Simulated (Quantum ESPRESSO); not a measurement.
# Angle-resolved view of bilayer GeS

Wanted: the bands by layer, the work function or ionisation potential, and valence spectra of bilayer GeS.

Program: Quantum ESPRESSO 7.5. Level of theory: DFT, PBEsol, plane waves, ultrasoft GBRV pseudopotentials, scalar-relativistic, in the first sound run; inputs show where later runs differ. Results are calculated unless marked as measured.

**1. The starting structure**

The structure is orthorhombic, space group Pnma (No. 62). The conventional cell has a = 10.481 Å, b = 3.646 Å, c = 4.299 Å, α = 90.00°, β = 90.00°, γ = 90.00°. Ge has 3 S at 2.44 to 2.45 Å nearest. Nearest to S lie 3 Ge at 2.44 to 2.45 Å. Farther neighbours and most contacts between anions are not listed.

**2. The crystal that the slab is cut from: self-consistent run**

The crystal itself, as given and without relaxation, is the reference for what the surface changes.

scf.in

```
&control
  calculation = 'scf'
  prefix = 'pes'
  outdir = './tmp'
  pseudo_dir = './pp'
  tprnfor = .true.
  tstress = .true.
/
&system
  ibrav = 0
  nat = 8
  ntyp = 2
  ecutwfc = 40.0
  ecutrho = 200.0
  occupations = 'smearing'
  nbnd = 52
  smearing = 'fd'
  degauss = 0.00147
/
&electrons
  conv_thr = 4.8e-08
  mixing_beta = 0.5
  electron_maxstep = 120
/
ATOMIC_SPECIES
Ge 72.6300 ge_pbesol_v1.4.uspp.F.UPF
S 32.0600 s_pbesol_v1.4.uspp.F.UPF
CELL_PARAMETERS angstrom
 10.481000000 0.000000000 0.000000000
 0.000000000 3.646000000 0.000000000
 0.000000000 0.000000000 4.299000000
ATOMIC_POSITIONS crystal
Ge 0.877900000 0.750000000 0.872300000
Ge 0.622100000 0.250000000 0.372300000
Ge 0.377900000 0.750000000 0.627700000
Ge 0.122100000 0.250000000 0.127700000
S 0.150500000 0.750000000 0.497700000
S 0.349500000 0.250000000 0.997700000
S 0.650500000 0.750000000 0.002300000
S 0.849500000 0.250000000 0.502300000
K_POINTS automatic
4 8 6 0 0 0
```

On the command line:

```
OMP_NUM_THREADS=1 mpirun -n 4 pw.x -nk 4 -in scf.in > scf.out
```

The program printed:

```text
Program PWSCF v.7.5 starts

     This program is part of the open-source Quantum ESPRESSO suite
     for quantum simulation of materials; please cite
         "P. Giannozzi et al., J. Phys.:Condens. Matter 21 395502 (2009);
         "P. Giannozzi et al., J. Phys.:Condens. Matter 29 465901 (2017);
         "P. Giannozzi et al., J. Chem. Phys. 152 154105 (2020);
          URL
     in publications or presentations arising from this work. More details at

     Parallel version (MPI & OpenMP), running on       4 processor cores
     Number of MPI processes:                 4
     Threads/MPI process:                     1

     MPI processes distributed on     1 nodes
     166181 MiB available memory on the printing compute node when the environment starts

     Current dimensions of program PWSCF are:
     Max number of different atomic species (ntypx) = 10
     Max number of k-points (npk) =  40000
     Max angular momentum in pseudopotentials (lmaxx) =  4
     Message from routine setup:
     using ibrav=0 with symmetry is DISCOURAGED, use correct ibrav instead

     K-points division:     npool     =       4
     Subspace diagonalization in iterative solution of the eigenvalue problem:
     a serial algorithm will be used

     G-vector sticks info
     --------------------
     sticks:   dense  smooth     PW     G-vecs:    dense   smooth      PW
     Sum        2187    1725    525                52951    37905    6269

     Using Slab Decomposition

     bravais-lattice index     =            0
     lattice parameter (alat)  =      19.8062  a.u.
     unit-cell volume          =    1108.6218 (a.u.)^3
     number of atoms/cell      =            8
     number of atomic types    =            2
     number of electrons       =        80.00
     number of Kohn-Sham states=           52
     kinetic-energy cutoff     =      40.0000  Ry
     charge density cutoff     =     200.0000  Ry
     scf convergence threshold =      4.8E-08
     mixing beta               =       0.5000
     number of iterations used =            8  plain     mixing
     Exchange-correlation= SLA  PW   PSX  PSC
                           (   1   4  10   8   0   0   0)

     celldm(1)=  19.806220  celldm(2)=   0.000000  celldm(3)=   0.000000
     celldm(4)=   0.000000  celldm(5)=   0.000000  celldm(6)=   0.000000

     crystal axes: (cart. coord. in units of alat)
               a(1) = (   1.000000   0.000000   0.000000 )
               a(2) = (   0.000000   0.347868   0.000000 )
               a(3) = (   0.000000   0.000000   0.410171 )

     reciprocal axes: (cart. coord. in units 2 pi/alat)
               b(1) = (  1.000000  0.000000  0.000000 )
               b(2) = (  0.000000  2.874657  0.000000 )
               b(3) = (  0.000000  0.000000  2.438009 )

     PseudoPot. # 1 for Ge read from file:
     ./pp/ge_pbesol_v1.4.uspp.F.UPF
     Pseudo is Ultrasoft + core correction, Zval = 14.0
     Generated by new atomic code, or converted to UPF format
     Using radial grid of  873 points,  6 beta functions with:
                l(1) =   0
                l(2) =   0
                l(3) =   1
                l(4) =   1
                l(5) =   2
                l(6) =   2
     Q(r) pseudized with  8 coefficients,  rinner =    1.400   1.400   1.400
                                                       1.400   1.400

     PseudoPot. # 2 for S  read from file:
     ./pp/s_pbesol_v1.4.uspp.F.UPF
     Pseudo is Ultrasoft + core correction, Zval =  6.0
     Generated by new atomic code, or converted to UPF format
     Using radial grid of  907 points,  6 beta functions with:
                l(1) =   0
                l(2) =   0
                l(3) =   1
                l(4) =   1
                l(5) =   2
                l(6) =   2
     Q(r) pseudized with  8 coefficients,  rinner =    1.300   1.300   1.300
                                                       1.300   1.300

     atomic species   valence    mass     pseudopotential
     Ge               14.00    72.63000     Ge( 1.00)
     S                 6.00    32.06000     S ( 1.00)

      8 Sym. Ops., with inversion, found ( 6 have fractional translation)

   Cartesian axes

     site n.     atom                  positions (alat units)
         1        Ge     tau(   1) = (   0.8779000   0.2609007   0.3577920  )
         2        Ge     tau(   2) = (   0.6221000   0.0869669   0.1527066  )
         3        Ge     tau(   3) = (   0.3779000   0.2609007   0.2574642  )
         4        Ge     tau(   4) = (   0.1221000   0.0869669   0.0523788  )
         5        S      tau(   5) = (   0.1505000   0.2609007   0.2041420  )
         6        S      tau(   6) = (   0.3495000   0.0869669   0.4092274  )
         7        S      tau(   7) = (   0.6505000   0.2609007   0.0009434  )
         8        S      tau(   8) = (   0.8495000   0.0869669   0.2060288  )

     number of k points=    60  Fermi-Dirac smearing, width (Ry)=  0.0015
                       cart. coord. in units 2pi/alat
        k(    1) = (   0.0000000   0.0000000   0.0000000), wk =   0.0104167
        k(    2) = (   0.0000000   0.0000000   0.4063348), wk =   0.0208333
        k(    3) = (   0.0000000   0.0000000   0.8126696), wk =   0.0208333
        k(    4) = (   0.0000000   0.0000000  -1.2190044), wk =   0.0104167
        k(    5) = (   0.0000000   0.3593321   0.0000000), wk =   0.0208333
        k(    6) = (   0.0000000   0.3593321   0.4063348), wk =   0.0416667
        k(    7) = (   0.0000000   0.3593321   0.8126696), wk =   0.0416667
        k(    8) = (   0.0000000   0.3593321  -1.2190044), wk =   0.0208333
        k(    9) = (   0.0000000   0.7186643   0.0000000), wk =   0.0208333
        k(   10) = (   0.0000000   0.7186643   0.4063348), wk =   0.0416667
        k(   11) = (   0.0000000   0.7186643   0.8126696), wk =   0.0416667
        k(   12) = (   0.0000000   0.7186643  -1.2190044), wk =   0.0208333
        k(   13) = (   0.0000000   1.0779964   0.0000000), wk =   0.0208333
        k(   14) = (   0.0000000   1.0779964   0.4063348), wk =   0.0416667
        k(   15) = (   0.0000000   1.0779964   0.8126696), wk =   0.0416667
        k(   16) = (   0.0000000   1.0779964  -1.2190044), wk =   0.0208333
[...]
k(   53) = (  -0.5000000   1.0779964   0.0000000), wk =   0.0208333
        k(   54) = (  -0.5000000   1.0779964   0.4063348), wk =   0.0416667
        k(   55) = (  -0.5000000   1.0779964   0.8126696), wk =   0.0416667
        k(   56) = (  -0.5000000   1.0779964  -1.2190044), wk =   0.0208333
        k(   57) = (  -0.5000000  -1.4373286   0.0000000), wk =   0.0104167
[...]
k = 0.0000 0.7187 0.0000 (  4730 PWs)   bands (ev):

[...]
11.9683  12.6612  12.6907  13.3014

          k = 0.0000 0.7187 0.4063 (  4744 PWs)   bands (ev):

[...]
12.2820  12.3486  12.9176  13.5908

          k = 0.0000 0.7187 0.8127 (  4737 PWs)   bands (ev):

[...]
12.5203  12.6821  13.2790  13.5344

          k = 0.0000 0.7187-1.2190 (  4736 PWs)   bands (ev):

[...]
12.7196  12.7196  13.0522  13.0522

          k = 0.0000 1.0780 0.0000 (  4740 PWs)   bands (ev):

[...]
11.4818  11.7990  11.9612  13.0110

          k = 0.0000 1.0780 0.4063 (  4729 PWs)   bands (ev):

[...]
11.7446  11.9646  12.7780  12.8943

          k = 0.0000 1.0780 0.8127 (  4739 PWs)   bands (ev):

[...]
12.6727  12.9065  13.1644  13.9316

          k = 0.0000 1.0780-1.2190 (  4742 PWs)   bands (ev):

[...]
13.0394  13.0394  14.1244  14.1244

          k = 0.0000-1.4373 0.0000 (  4746 PWs)   bands (ev):

[...]
k = 0.0000-1.4373 0.4063 (  4736 PWs)   bands (ev):

[...]
k = 0.0000-1.4373 0.8127 (  4758 PWs)   bands (ev):

[...]
k = 0.0000-1.4373-1.2190 (  4764 PWs)   bands (ev):

[...]
k = 0.2500 0.0000 0.0000 (  4722 PWs)   bands (ev):

[...]
k = 0.2500 0.0000 0.4063 (  4704 PWs)   bands (ev):

[...]
k = 0.2500 0.0000 0.8127 (  4718 PWs)   bands (ev):

[...]
k = 0.2500 0.0000-1.2190 (  4740 PWs)   bands (ev):

[...]
k = 0.2500 0.3593 0.0000 (  4734 PWs)   bands (ev):

[...]
k = 0.2500 0.3593 0.4063 (  4718 PWs)   bands (ev):

[...]
k = 0.2500 0.3593 0.8127 (  4731 PWs)   bands (ev):

[...]
k = 0.2500 0.3593-1.2190 (  4728 PWs)   bands (ev):

[...]
k = 0.2500 0.7187 0.0000 (  4737 PWs)   bands (ev):

[...]
k = 0.2500 0.7187 0.4063 (  4735 PWs)   bands (ev):

[...]
k = 0.2500 0.7187 0.8127 (  4743 PWs)   bands (ev):

[...]
k = 0.2500 0.7187-1.2190 (  4746 PWs)   bands (ev):

[...]
k = 0.2500 1.0780 0.0000 (  4740 PWs)   bands (ev):

[...]
k = 0.2500 1.0780 0.4063 (  4739 PWs)   bands (ev):

[...]
k = 0.2500 1.0780 0.8127 (  4750 PWs)   bands (ev):

[...]
k = 0.2500 1.0780-1.2190 (  4748 PWs)   bands (ev):

[...]
k = 0.2500-1.4373 0.0000 (  4724 PWs)   bands (ev):

[...]
k = 0.2500-1.4373 0.4063 (  4752 PWs)   bands (ev):

[...]
k = 0.2500-1.4373 0.8127 (  4752 PWs)   bands (ev):

[...]
k = 0.2500-1.4373-1.2190 (  4760 PWs)   bands (ev):

[...]
k =-0.5000 0.0000 0.0000 (  4744 PWs)   bands (ev):

[...]
k =-0.5000 0.0000 0.4063 (  4712 PWs)   bands (ev):

[...]
k =-0.5000 0.0000 0.8127 (  4730 PWs)   bands (ev):

[...]
k =-0.5000 0.0000-1.2190 (  4724 PWs)   bands (ev):

[...]
k =-0.5000 0.3593 0.0000 (  4726 PWs)   bands (ev):

[...]
k =-0.5000 0.3593 0.4063 (  4724 PWs)   bands (ev):

[...]
k =-0.5000 0.3593 0.8127 (  4732 PWs)   bands (ev):

[...]
k =-0.5000 0.3593-1.2190 (  4740 PWs)   bands (ev):

[...]
k =-0.5000 0.7187 0.0000 (  4752 PWs)   bands (ev):

[...]
k =-0.5000 0.7187 0.4063 (  4740 PWs)   bands (ev):

[...]
k =-0.5000 0.7187 0.8127 (  4752 PWs)   bands (ev):

[...]
k =-0.5000 0.7187-1.2190 (  4752 PWs)   bands (ev):

[...]
k =-0.5000 1.0780 0.0000 (  4738 PWs)   bands (ev):

[...]
11.2170  11.2170  11.9703  11.9703

          k =-0.5000 1.0780 0.4063 (  4736 PWs)   bands (ev):

[...]
11.7325  11.7325  12.4650  12.4650

          k =-0.5000 1.0780 0.8127 (  4742 PWs)   bands (ev):

[...]
12.6693  12.6693  13.9705  13.9705

          k =-0.5000 1.0780-1.2190 (  4756 PWs)   bands (ev):

[...]
13.9777  13.9777  14.1053  14.1054

          k =-0.5000-1.4373 0.0000 (  4708 PWs)   bands (ev):

[...]
11.5487  11.5487  11.5487  11.5487

          k =-0.5000-1.4373 0.4063 (  4732 PWs)   bands (ev):

[...]
11.6546  11.6546  11.6546  11.6546

          k =-0.5000-1.4373 0.8127 (  4748 PWs)   bands (ev):

[...]
3.7420   3.7420   3.7420   3.7420   5.9043   5.9043   5.9043   5.9043
    10.3022  10.3022  10.3022  10.3022  11.3500  11.3500  11.3500  11.3500
    13.3904  13.3904  13.3904  13.3904

          k =-0.5000-1.4373-1.2190 (  4784 PWs)   bands (ev):

   -16.9734 -16.9734 -16.9734 -16.9734 -16.9565 -16.9565 -16.9565 -16.9565
   -16.9371 -16.9371 -16.9371 -16.9371 -16.9271 -16.9271 -16.9271 -16.9271
   -16.9069 -16.9069 -16.9069 -16.9069  -5.1641  -5.1641  -5.1641  -5.1641
    -0.6545  -0.6545  -0.6545  -0.6545   2.6004   2.6004   2.6004   2.6004
     3.2036   3.2036   3.2036   3.2036   5.9636   5.9636   5.9636   5.9636
    10.1674  10.1674  10.1674  10.1674  12.2357  12.2357  12.2357  12.2357
    14.4594  14.4594  14.4594  14.4594

     the Fermi energy is     7.8791 ev

!    total energy              =    -948.98061136 Ry
     estimated scf accuracy    <       0.00000001 Ry
     smearing contrib. (-TS)   =      -0.00000000 Ry
     internal energy E=F+TS    =    -948.98061136 Ry

     The total energy is F=E-TS. E is the sum of the following terms:
     one-electron contribution =    -549.28024089 Ry
     hartree contribution      =     338.05058898 Ry
     xc contribution           =    -263.67907798 Ry
     ewald contribution        =    -474.07188147 Ry

     convergence has been achieved in   8 iterations

     Forces acting on atoms (cartesian axes, Ry/au):

     atom    1 type  1   force =     0.00169245   -0.00000000    0.00289323
     atom    2 type  1   force =    -0.00169245    0.00000000    0.00289323
     atom    3 type  1   force =     0.00169245    0.00000000   -0.00289323
     atom    4 type  1   force =    -0.00169245   -0.00000000   -0.00289323
     atom    5 type  2   force =    -0.00073376    0.00000000    0.00304197
     atom    6 type  2   force =     0.00073376    0.00000000    0.00304197
     atom    7 type  2   force =    -0.00073376    0.00000000   -0.00304197
     atom    8 type  2   force =     0.00073376    0.00000000   -0.00304197

     Total force =     0.009171     Total SCF correction =     0.000218

     Computing stress (Cartesian axis) and pressure

          total   stress  (Ry/bohr**3)                   (kbar)     P=      -10.13
  -0.00008105   0.00000000   0.00000000          -11.92        0.00        0.00
   0.00000000  -0.00006008   0.00000000            0.00       -8.84        0.00
   0.00000000   0.00000000  -0.00006539            0.00        0.00       -9.62

     XML data file, charge density, pseudopotentials, collected wavefunctions

     Called by init_run:

     Called by electrons:

     Called by c_bands:

     Called by *egterg:

     Called by h_psi:
                                        0.00s GPU  (     576 calls)

     General routines

     Parallel routines

=------------------------------------------------------------------------------=
   JOB DONE.
=------------------------------------------------------------------------------=
```

Elapsed: 65 s, on 4 MPI ranks of Intel Xeon Platinum 8488C (Sapphire Rapids), shared host.

Numbers from this step:

```yaml
free_energy: -12911.5390 eV
fermi_energy: 7.879 eV
pressure: -1.013 GPa
gap_on_the_k_mesh: 1.053 eV
```

At this level the gap is 1.05 eV on the k-mesh of the self-consistent run, which can miss the band edges.

(Continued in part 2 of 10.)

[Logs are printed without paths, hosts, clocks, repeated set-up lines and the standing remarks that a program may print on its own settings, such as how far it seeks lower states.]

[Hosts, paths, dates, database ids (printed as entryN), source tags and the programs' standing remarks are cut or masked in the printed files.]

[Maps of the electrostatic potential energy from the unnamed code leave out the sawtooth potential of an applied field or a dipole correction, so their vacuum need not be flat; work functions include it.]
